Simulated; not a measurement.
# Angle-resolved view of monolayer AsP

Wanted: the bands by layer, the work function or ionisation potential, and valence spectra of monolayer AsP.

Calculated with an electronic-structure code; DFT, PBEsol, plane-wave PAW, default files, scalar-relativistic, in the first sound run; inputs show where later runs differ.

## 1. The starting structure

It takes space group C2/m (No. 12, monoclinic). Conventional cell: a = 11.301 Å, b = 3.513 Å, c = 4.651 Å, α = 90.00°, β = 92.29°, γ = 90.00°. Nearest to As lie 2 P at 2.38 Å and 1 As at 2.54 Å. Nearest to P lie 1 P at 2.22 Å and 2 As at 2.38 Å. Farther neighbours are not listed.

## 2. The crystal that the slab is cut from

The crystal itself, as given and without relaxation, is the reference for what the surface changes.

The input, input.yaml:

```yaml
crystal:
  lattice:
    - [5.6504826695, -1.756662, 0.0]
    - [5.6504826695, 1.756662, 0.0]
    - [-0.1858841131, 0.0, 4.647651307]
  atoms:
    - { symbol: As, position: [0.605657, 0.605657, 0.417681] }
    - { symbol: As, position: [0.394343, 0.394343, 0.582319] }
    - { symbol: P, position: [0.905302, 0.905302, 0.927134] }
    - { symbol: P, position: [0.094698, 0.094698, 0.072866] }
kpoints:
  mp_grid: { grid: [8, 8, 6] }
scf:
  occupations: { method: fermi_dirac, width: 0.02 }
  n_extra_bands: 4
hamiltonian:
  xc: pbesol
  pseudopotentials: { kind: paw }
output:
  forces: true
  stress: true
```

Launch:

```
$ dft run input.yaml --threads 2 --pin off --max-ram 4096MiB --backend cpu --events-out ev --progress --plain --runs-dir out
```

Numbers of over 12 decimals in the logs are rounded to 6 here.

Log:

```text
scf.n_extra_bands = 4 over 20 filled bands (N_el = 40.0): the run solves 24 bands
Engine: dft, aarch64-unknown-linux-gnu
Pseudopotentials: kind: paw
Pseudopotential: As, paw, valence charge 15, recommended cutoff 420 eV (normal), As.paw
Pseudopotential: P, paw, valence charge 5, recommended cutoff 420 eV (normal), P.paw
Functional definition: PBEsol
  exchange = pbesol_x
  correlation = pbesol_c
Crystal: 4 atoms, lattice volume = 92.265 Å³
Basis set: ecut = 420 eV, 1785 PW (Γ), exchange–correlation on 80×80×64 points (8 copies of the dense FFT grid, shifted against one another)
Bands: 24, of which v1, the nominal top of the filled ones, is band 20 counted from 1 (19 counted from 0)
Symmetry: 4 space group operations
Space group: C2/m (ITA 12), of the structure as read, at distance tolerance 4.5e-5 Å
k-points: 114 of 384
Non-local potential: As, projectors of the file, l = 0: 2, l = 1: 2, l = 2: 3, l = 3: 1
Non-local potential: P, projectors of the file, l = 0: 2, l = 1: 2, l = 2: 2
PAW form: soft (Blöchl's): semilocal exchange-correlation on the pseudo side does not see the compensation charge
PAW frozen core: As, regenerated for the run's functional, and the local potential with it (the file was generated under x = pbe(κ = 0.804, μ = 0.219515), c = pbe(β = 0.066725))
PAW frozen core: P, regenerated for the run's functional, and the local potential with it (the file was generated under x = pbe(κ = 0.804, μ = 0.219515), c = pbe(β = 0.066725))
PAW one-centre angular grid: As, 590 points (default); XC on 64 Gauss nodes
PAW one-centre angular grid: P, 110 points (default); XC on 64 Gauss nodes
Initial density: superposition of atomic densities (neutral atoms: chi_scale 0, normalization atom), corrected by the library's trained network
Initial wavefunctions: pseudopotential atomic-orbital guess
Functional: x = pbesol(κ = 0.804, μ = 0.123457), c = pbesol(β = 0.046)
SCF iter   1: F=—  HF=-11105.823498 eV  |F-HF|=—  |Δ(HF+E_count)|=         —  Δρ=3.18e-3  dr2=1.47e-2  ethr=1.77e-3  ⟨swp⟩=7.1  Hψ=14034  notcnv=0
preconditioner: auto → Kerker (q_TF=auto, 2.374 Å⁻¹)  [metal: Δε(μ)=0.022 eV  Ē_g=8.424 eV  σ=0.020 eV  W_gap=0.27  n_scr=22 (ndim 8)  ℏωp=17.3 eV  f_vac=0.002  D(μ)=0.12/eV (n_scr^D=0)]
SCF iter   2: F=—  HF=-11105.819355 eV  |F-HF|=—  |Δ(HF+E_count)|=   4.14e-3  Δρ=1.76e-3  dr2=4.19e-3  ethr=3.69e-5  ⟨swp⟩=2.4  Hψ=4700  notcnv=0
SCF iter   3: F=—  HF=-11105.818776 eV  |F-HF|=—  |Δ(HF+E_count)|=   5.79e-4  Δρ=3.76e-4  dr2=1.83e-4  ethr=1.05e-5  ⟨swp⟩=3.0  Hψ=5569  notcnv=0
SCF iter   4: F=—  HF=-11105.818797 eV  |F-HF|=—  |Δ(HF+E_count)|=   2.10e-5  Δρ=1.81e-4  dr2=6.01e-5  ethr=4.58e-7  ⟨swp⟩=2.0  Hψ=5017  notcnv=0
SCF iter   5: F=—  HF=-11105.818762 eV  |F-HF|=—  |Δ(HF+E_count)|=   3.55e-5  Δρ=7.52e-5  dr2=1.17e-5  ethr=1.50e-7  ⟨swp⟩=2.0  Hψ=5017  notcnv=0
SCF iter   6: F=—  HF=-11105.818760 eV  |F-HF|=—  |Δ(HF+E_count)|=   2.17e-6  Δρ=2.23e-5  dr2=1.43e-6  ethr=2.93e-8  ⟨swp⟩=2.0  Hψ=5016  notcnv=0
SCF iter   7: F=—  HF=-11105.818760 eV  |F-HF|=—  |Δ(HF+E_count)|=   8.76e-8  Δρ=8.45e-6  dr2=2.14e-7  ethr=3.58e-9  ⟨swp⟩=3.0  Hψ=5525  notcnv=0
SCF iter   8: F=-11105.818760 eV  HF=-11105.818760 eV  |F-HF|=1.34e-8  |Δ(HF+E_count)|=   9.84e-9  Δρ=2.95e-6  dr2=1.46e-8  ethr=2.50e-10  ⟨swp⟩=5.0  Hψ=9294  notcnv=0
SCF 1 converged in 8 iterations: F = -11105.818760 eV  dr2 = 1.46e-8
  greatest PAW one-centre occupation: 0.999 electrons in one spin orbital (limit 2), on the As atom at site 1 (counted from 0), in its partial waves of l = 2
SCF converged after 8 iterations
Free energy (F): -11105.818760 eV
Harris-Foulkes:  -11105.818760 eV  (|F-HF|=1.34e-8)
Internal energy: -11105.818617 eV  (E = F + TS)
E sigma→0 (E₀):  -11105.818688 eV
Entropy (-TS):   -0.000143 eV (-0.036 meV/atom)
Fermi energy:    7.419992 eV
--- Per-component energies (eV) ---
  E_band       = -553.640479
  E_kinetic    = 341.886199
  E_local      = -4448.407080  (includes V_loc(G=0)·N_el)
  E_nonlocal   = -1268.401889
  E_hartree    = 2325.000518
  E_xc         = -277.150007
  E_vxc        = -276.836492  (∫ρ·V_xc dr)
  E_paw        = -4693.383959  (= ΣΔE_a)
  E_vpaw       = 448.120208  (= ΣTr[D̂ρ^β])
  E_aug_tail   = 0.000022  (compensation charges beyond the density's cutoff)
  E_ewald      = -3087.387469
  E_core_change = 2.025050  (= ΣΔE_core)
  E_smearing   = -0.000143  (= −TS)
  E_closure    = -0.000000  (closes the sum)
  Σ components = -11105.818760   (vs F -11105.818760, Δ=0.00e0)
--- Forces (eV/Å), atoms counted from 1 ---
  atom   1  As    -0.06145265     0.00000000    -0.03483907
  atom   2  As     0.06145265    -0.00000000     0.03483907
  atom   3  P     -0.06020314    -0.00000000    -0.02875703
  atom   4  P      0.06020314     0.00000000     0.02875703
  max |Σ_I F_I| component: 6.94e-18 eV/Å
--- Stress (GPa, compression-positive) ---
       -1.674881      -0.000000       0.144157
       -0.000000      -3.050653       0.000000
        0.144157       0.000000      -2.944884
  P = ⅓ Tr σ = -2.5568 GPa (-25.568 kbar)
```

Run time: 5.9 s. Hardware: 2 threads of Arm Neoverse V2, shared host; peak memory 0.48 GiB.

Numbers from this step:

| Item | Value |
| --- | --- |
| free energy | -11105.8188 eV |
| energy at zero smearing | -11105.8187 eV |
| Fermi energy | 7.420 eV |
| symmetry operations | 4 |
| pressure | -2.557 GPa |

At -2.6 GPa the cell is away from the equilibrium volume of this level: left free, it would shrink.

## 3. Relaxing the atoms

System of this step: AsP. The cell holds 4 atoms: 2 As and 2 P. Its edges and angles: a = 3.513 Å, b = 4.651 Å, c = 17.386 Å, α = 90.0°, β = 90.0°, γ = 90.0°. It derives from AsP. How the cell was made: sheets cut from a layered crystal; 1 sheet. Regions: L1, 2 atoms (1 P and 1 As); L2, 2 atoms (1 As and 1 P). Vacuum lies along c.

Levels and vacuum steps follow bond lengths, so the atoms are relaxed first. A dispersion term is on.

The input, input.yaml:

```yaml
crystal:
  lattice:
    - [3.513324, 0.0, 0.0]
    - [0.0, 4.651367065, 0.0]
    - [0.0, 0.0, 17.3861444872]
  atoms:
    - { symbol: As, position: [0.0, 0.358874771, 0.568622014] }
    - { symbol: P, position: [0.5, 0.015123834, 0.561504372] }
    - { symbol: P, position: [0.5, 0.887781227, 0.438495628] }
    - { symbol: As, position: [0.0, 0.544030291, 0.431377986] }
kpoints:
  mp_grid: { grid: [6, 6, 1] }
scf:
  occupations: { method: fermi_dirac, width: 0.02 }
  n_extra_bands: 8
hamiltonian:
  xc: pbesol
  pseudopotentials: { kind: paw }
  dispersion: d3bj
output:
  forces: true
  write_potential: true
  volumetric_format: []
relax:
  f_tol: 0.03
  max_steps: 45
  cell: { fix: [c, alpha, beta] }
```

Log:

```text
[...]
Crystal: 4 atoms, lattice volume = 284.120 Å³
Basis set: ecut = 420 eV, 5531 PW (Γ), exchange–correlation on 48×64×240 points (8 copies of the dense FFT grid, shifted against one another)
Bands: 28, of which v1, the nominal top of the filled ones, is band 20 counted from 1 (19 counted from 0)
Symmetry: 4 space group operations
[...]
k-points: 16 of 36
[...]
SCF iter   1: F=—  HF=-11106.342460 eV  |F-HF|=—  |Δ(HF+E_count)|=         —  Δρ=1.97e-3  dr2=2.05e-2  ethr=1.77e-3  ⟨swp⟩=10.1  Hψ=2705  notcnv=0  defer=2
[...]
SCF iter   7: F=-11106.339670 eV  HF=-11106.339670 eV  |F-HF|=1.25e-8  |Δ(HF+E_count)|=   2.33e-7  Δρ=1.31e-6  dr2=4.65e-9  ethr=2.50e-10  ⟨swp⟩=10.1  Hψ=2694  notcnv=0
SCF 1 converged in 7 iterations: F = -11106.339670 eV  dr2 = 4.65e-9
[...]
relax step   1: F+E_penalty+E_count = -11106.33966986 eV  Δ(F+E_penalty+E_count) = +0.000e0 eV  max|allowed force component| = 2.818e-1 eV/Å  Δτ_max = 0.0000 Å  P = -1.066 GPa  Ω = 284.120 Å³  fix = [c, alpha, beta]  reactions: c -0.533 GPa; alpha -0.047 GPa/rad  (7 SCF iters, dr2 threshold 1.00e-7 eV, accepted)
Crystal: 4 atoms, lattice volume = 267.268 Å³
Basis set: ecut = 420 eV, 5271 PW (Γ), exchange–correlation on 48×64×240 points (8 copies of the dense FFT grid, shifted against one another)
[...]
iter 1 solved again at ethr=3.23e-5 eV; its pass at ethr=3.10e-3 eV (dr2=1.29e-2 eV) is discarded
[...]
SCF iter   6: F=-11106.411264 eV  HF=-11106.411264 eV  |F-HF|=2.17e-7  |Δ(HF+E_count)|=   8.23e-7  Δρ=7.42e-6  dr2=2.30e-7  ethr=1.00e-9  ⟨swp⟩=11.1  Hψ=3804  notcnv=0
SCF 2 converged in 6 iterations: F = -11106.411264 eV  dr2 = 2.30e-7
relax step   2: F+E_penalty+E_count = -11106.41126421 eV  Δ(F+E_penalty+E_count) = -7.159e-2 eV  max|allowed force component| = 2.055e-1 eV/Å  Δτ_max = 0.0586 Å  P = -0.163 GPa  Ω = 267.268 Å³  energy of the carried Pulay correction = +8.246e-4 eV  fix = [c, alpha, beta]  reactions: c -0.081 GPa; alpha +0.149 GPa/rad  (6 SCF iters, dr2 threshold 4.00e-7 eV, accepted)
Crystal: 4 atoms, lattice volume = 263.138 Å³
Basis set: ecut = 420 eV, 5163 PW (Γ), exchange–correlation on 48×64×240 points (8 copies of the dense FFT grid, shifted against one another)
[...]
SCF iter   5: F=-11106.430742 eV  HF=-11106.430741 eV  |F-HF|=5.39e-8  |Δ(HF+E_count)|=   8.06e-7  Δρ=5.45e-6  dr2=9.17e-8  ethr=1.00e-9  ⟨swp⟩=11.3  Hψ=3530  notcnv=0
SCF 3 converged in 5 iterations: F = -11106.430742 eV  dr2 = 9.17e-8
  Residual-converged pass: ⟨swp⟩=1.0  Hψ=512  notcnv=0  max |occ|·‖R‖ = 7.1e-9 eV (tolerance 1.0e-8 eV)  dr2=9.17e-8  dr2_onsite=5.28e-8  max |Δocc| = 3.6e-23
relax step   3: F+E_penalty+E_count = -11106.43074154 eV  Δ(F+E_penalty+E_count) = -1.948e-2 eV  max|allowed force component| = 1.474e-1 eV/Å  Δτ_max = 0.0190 Å  P = +0.149 GPa  Ω = 263.138 Å³  energy of the carried Pulay correction = +1.035e-3 eV  fix = [c, alpha, beta]  reactions: c +0.078 GPa; alpha -0.076 GPa/rad  (5 SCF iters, dr2 threshold 4.00e-7 eV, accepted)
[... from here on, the SCF cycles and remarks between the steps are left out ...]
relax step   4: F+E_penalty+E_count = -11106.44248869 eV  Δ(F+E_penalty+E_count) = -1.175e-2 eV  max|allowed force component| = 1.963e-1 eV/Å  Δτ_max = 0.0291 Å  P = +0.181 GPa  Ω = 259.425 Å³  energy of the carried Pulay correction = +1.226e-3 eV  fix = [c, alpha, beta]  reactions: c +0.003 GPa; alpha +0.057 GPa/rad  (5 SCF iters, dr2 threshold 4.00e-7 eV, accepted)
relax step   5: F+E_penalty+E_count = -11106.44869494 eV  Δ(F+E_penalty+E_count) = -6.206e-3 eV  max|allowed force component| = 8.311e-2 eV/Å  Δτ_max = 0.0250 Å  P = +0.053 GPa  Ω = 257.380 Å³  energy of the carried Pulay correction = +1.332e-3 eV  fix = [c, alpha, beta]  reactions: c -0.037 GPa; alpha -0.034 GPa/rad  (5 SCF iters, dr2 threshold 4.00e-7 eV, accepted)
relax step   6: F+E_penalty+E_count = -11106.44964991 eV  Δ(F+E_penalty+E_count) = -9.550e-4 eV  max|allowed force component| = 1.329e-2 eV/Å  Δτ_max = 0.0099 Å  P = +0.001 GPa  Ω = 256.698 Å³  energy of the carried Pulay correction = +1.368e-3 eV  fix = [c, alpha, beta]  reactions: c -0.002 GPa; alpha -0.007 GPa/rad  (5 SCF iters, dr2 threshold 4.00e-7 eV, accepted)
relax step   7: F+E_penalty+E_count = -11106.44973817 eV  Δ(F+E_penalty+E_count) = -8.826e-5 eV  max|allowed force component| = 7.063e-3 eV/Å  Δτ_max = 0.0033 Å  P = -0.003 GPa  Ω = 256.219 Å³  energy of the carried Pulay correction = +1.393e-3 eV  fix = [c, alpha, beta]  reactions: c +0.013 GPa; alpha -0.001 GPa/rad  (7 SCF iters, accepted)
relax step   8: F+E_penalty+E_count = -11106.44990599 eV  Δ(F+E_penalty+E_count) = -1.678e-4 eV  max|allowed force component| = 1.689e-2 eV/Å  Δτ_max = 0.0048 Å  P = -0.013 GPa  Ω = 255.320 Å³  energy of the carried Pulay correction = +1.441e-3 eV  fix = [c, alpha, beta]  reactions: c +0.041 GPa; alpha +0.006 GPa/rad  (8 SCF iters, accepted)
relax step   9: F+E_penalty+E_count = -11106.45051449 eV  Δ(F+E_penalty+E_count) = -6.085e-4 eV  max|allowed force component| = 3.452e-2 eV/Å  Δτ_max = 0.0082 Å  P = -0.023 GPa  Ω = 253.600 Å³  energy of the carried Pulay correction = +1.532e-3 eV  fix = [c, alpha, beta]  reactions: c +0.082 GPa; alpha +0.014 GPa/rad  (8 SCF iters, accepted)
relax step  10: F+E_penalty+E_count = -11106.45018963 eV  Δ(F+E_penalty+E_count) = +3.249e-4 eV  max|allowed force component| = 4.039e-2 eV/Å  Δτ_max = 0.0103 Å  P = +0.028 GPa  Ω = 251.226 Å³  energy of the carried Pulay correction = +1.658e-3 eV  fix = [c, alpha, beta]  (6 SCF iters, dr2 threshold 7.45e-8 eV, rejected (line search))
relax step  11: F+E_penalty+E_count = -11106.45086218 eV  Δ(F+E_penalty+E_count) = -3.477e-4 eV  max|allowed force component| = 1.968e-2 eV/Å  Δτ_max = 0.0033 Å  P = -0.005 GPa  Ω = 252.955 Å³  energy of the carried Pulay correction = +1.566e-3 eV  fix = [c, alpha, beta]  reactions: c +0.002 GPa; alpha +0.018 GPa/rad  (8 SCF iters, accepted)
Basis set: ecut = 420 eV, 4897 PW (Γ), exchange–correlation on 48×60×240 points (8 copies of the dense FFT grid, shifted against one another)
[...]
SCF iter   1: F=—  HF=-11106.449908 eV  |F-HF|=—  |Δ(HF+E_count)|=         —  Δρ=4.11e-5  dr2=6.73e-7  ethr=1.47e-6  ⟨swp⟩=3.9  Hψ=3829  notcnv=0
eigensolver tolerance schedule: the retry pair's looser diagonalisation over-reported the residual by 873.35 of it (diagonalisation noise at 0.71 of the residual, at the tolerance the schedule requests for it); recorded, not acted on — ethr = c·dr2/N_el stays at c = 1.0e-1
[...]
SCF iter   2: F=—  HF=-11106.449937 eV  |F-HF|=—  |Δ(HF+E_count)|=   2.87e-5  Δρ=7.89e-6  dr2=1.36e-7  ethr=1.68e-9  ⟨swp⟩=3.2  Hψ=952  notcnv=0
[...]
SCF iter   6: F=-11106.449936 eV  HF=-11106.449936 eV  |F-HF|=1.09e-11  |Δ(HF+E_count)|=  8.37e-11  Δρ=4.35e-8  dr2=5.62e-12  ethr=1.00e-12  ⟨swp⟩=8.7  Hψ=2530  notcnv=0
SCF 12 converged in 6 iterations: F = -11106.449936 eV  dr2 = 5.62e-12
relax step  12: F+E_penalty+E_count = -11106.44993593 eV  Δ(F+E_penalty+E_count) = +9.262e-4 eV  max|allowed force component| = 1.960e-2 eV/Å  Δτ_max = 0.0000 Å  P = -0.007 GPa  Ω = 252.955 Å³  fix = [c, alpha, beta]  reactions: c -0.000 GPa; alpha +0.018 GPa/rad  stress off target by 4.35e-2 GPa on what of the cell is left free  SCF on the basis re-selected at this cell (its energy is not comparable with the rows above)  (6 SCF iters)
basis re-selected at this cell: Δ(F+E_penalty+E_count) = +9.262e-4 eV, ΔP = -0.003 GPa vs the last step (what re-selecting the basis moved, of the pressure what is left beyond the Pulay correction that the steps carried, after the strain that the cell walked since its last selection, with what the two solves' SCF thresholds leave and, on support functions, any second-order correction that the steps lacked; it is no measure of the basis error at this ecutwfc). The dense FFT grid was sized anew with the basis: this SCF ran on 24×30×120 points, the steps before it on 24×32×120, so part of this shift can come from that change (see relax.cell in the input reference). [rest of the remark cut]
SCF converged after 6 iterations
Free energy (F): -11106.449936 eV
[...]
Internal energy: -11106.448285 eV  (E = F + TS)
E sigma→0 (E₀):  -11106.449111 eV
Entropy (-TS):   -0.001651 eV (-0.413 meV/atom)
Fermi energy:    0.151273 eV
[...]
--- Forces (eV/Å), atoms counted from 1 ---
  atom   1  As     0.00000000    -0.01960499    -0.00020961
  atom   2  P      0.00000000     0.00870230     0.00582471
  atom   3  P      0.00000000    -0.00870230    -0.00582471
  atom   4  As     0.00000000     0.01960499     0.00020961
  max |Σ_I F_I| component: 3.79e-19 eV/Å
--- Stress (GPa, compression-positive) ---
        0.021464      -0.000000      -0.000000
       -0.000000      -0.043504      -0.018302
       -0.000000      -0.018302      -0.000045
  P = ⅓ Tr σ = -0.0074 GPa (-0.074 kbar)
--- Band table (eV; the first three rows and the last of 16) ---
  k-point 0: bands = [... 16 lower, -3.9285, -2.4386, -1.9932, -0.2074, 0.0737, 1.3146, 2.4621, 3.4770, ... 4 higher]
  k-point 1: bands = [... 16 lower, -3.7508, -1.9512, -1.3949, -1.0487, 0.6148, 1.6590, 2.1628, 2.7876, ... 4 higher]
  k-point 2: bands = [... 16 lower, -2.6528, -2.0620, -2.0044, 0.1505, 0.8702, 1.3409, 1.9763, 2.5571, ... 4 higher]
  k-point 15: bands = [... 16 lower, -5.1776, -4.8594, -2.3150, -2.0139, 1.9727, 2.4898, 4.4852, 4.6647, ... 4 higher]
--- Relaxed structure (11 steps of the walk, 10 accepted, 1 SCFs on fresh bases) ---
  F+E_penalty+E_count = -11106.44993593 eV   max|allowed force component| = 1.960e-2 eV/Å   (the final SCF, on the basis selected at the relaxed cell)
  cell:  # Å, volume = 252.9549 Å³
    - [3.519638, 0.0, 0.0]
    - [0.0, 4.133727, 0]
    - [0.0, 0, 17.3861444872]
  atoms:
    - { symbol: As, position: [0.0, 0.381297, 0.570001] }
    - { symbol: P, position: [0.5, -0.000750421, 0.562087] }
    - { symbol: P, position: [0.5, 0.903655, 0.437913] }
    - { symbol: As, position: [0.0, 0.521608, 0.429999] }
```

The job ended after 34 s (2 threads; peak memory 0.54 GiB).

Step by step:

| step | energy less that of the first step (eV) | largest force component (eV/Å) | pressure (GPa) | volume (Å³) |
| --- | --- | --- | --- | --- |
| 1 | 0.0000 | 0.2818 | -1.07 | 284.12 |
| 2 | -0.0716 | 0.2055 | -0.16 | 267.27 |
| 3 | -0.0911 | 0.1474 | 0.15 | 263.14 |
| 4 | -0.1028 | 0.1963 | 0.18 | 259.43 |
| 5 | -0.1090 | 0.0831 | 0.05 | 257.38 |
| 6 | -0.1100 | 0.0133 | 0.00 | 256.70 |
| 7 | -0.1101 | 0.0071 | 0.00 | 256.22 |
| 8 | -0.1102 | 0.0169 | -0.01 | 255.32 |
| 9 | -0.1108 | 0.0345 | -0.02 | 253.60 |
| 10 | -0.1105 | 0.0404 | 0.03 | 251.23 |
| 11 | -0.1112 | 0.0197 | 0.00 | 252.95 |
| 12* | -0.1103 | 0.0196 | -0.01 | 252.95 |

Relaxation steps marked * repeat the geometry before them on a plane-wave basis chosen anew for their cell, so energy and pressure can jump there. Relaxation step 10 was tried and not accepted.

Forces are held to the 4 operations that the run works with; a distortion that breaks them can't arise in this run.

| cell as run | before | after | change |
| --- | --- | --- | --- |
| a (Å) | 3.513 | 3.520 | +0.2 % |
| b (Å) | 4.651 | 4.134 | -11.1 % |

The atoms that moved most (Å, along periodic axes as changes of fractional coordinates times the final cell, across vacuum about the mean position):

| atom | dx | dy | dz | length |
| --- | --- | --- | --- | --- |
| As4 | 0.000 | -0.093 | -0.024 | 0.096 |
| As1 | 0.000 | 0.093 | 0.024 | 0.096 |
| P3 | 0.000 | 0.066 | -0.010 | 0.066 |
| P2 | 0.000 | -0.066 | 0.010 | 0.066 |

The relaxed structure:

```xyz
4
Lattice="3.5196 0.0000 0.0000 0.0000 4.1337 0.0000 0.0000 0.0000 17.3861" Properties=species:S:1:pos:R:3
As    0.0000    1.5762    9.9101
P     1.7598   -0.0031    9.7725
P     1.7598    3.7355    7.6136
As    0.0000    2.1562    7.4760
```

Numbers from this step:

```
free energy               : -11106.4499 eV
energy at zero smearing   : -11106.4491 eV
smearing term TS          : 0.001651 eV
Fermi energy              : 0.1513 eV
pressure                  : -0.007362 GPa
work function, upper face : 4.115 eV
work function, lower face : 4.115 eV
```

The relaxation ends with a largest force component of 0.020 eV/Å.

(Continued in part 2 of 4.)

[Logs are printed without paths, hosts, clocks, repeated set-up lines and the standing remarks that a program may print on its own settings, such as how far it seeks lower states.]

[Hosts, paths, dates, database ids (printed as entryN), source tags and the programs' standing remarks are cut or masked in the printed files.]

[Maps of the electrostatic potential energy from the program leave out the sawtooth potential of an applied field or a dipole correction, so their vacuum need not be flat; work functions include it.]
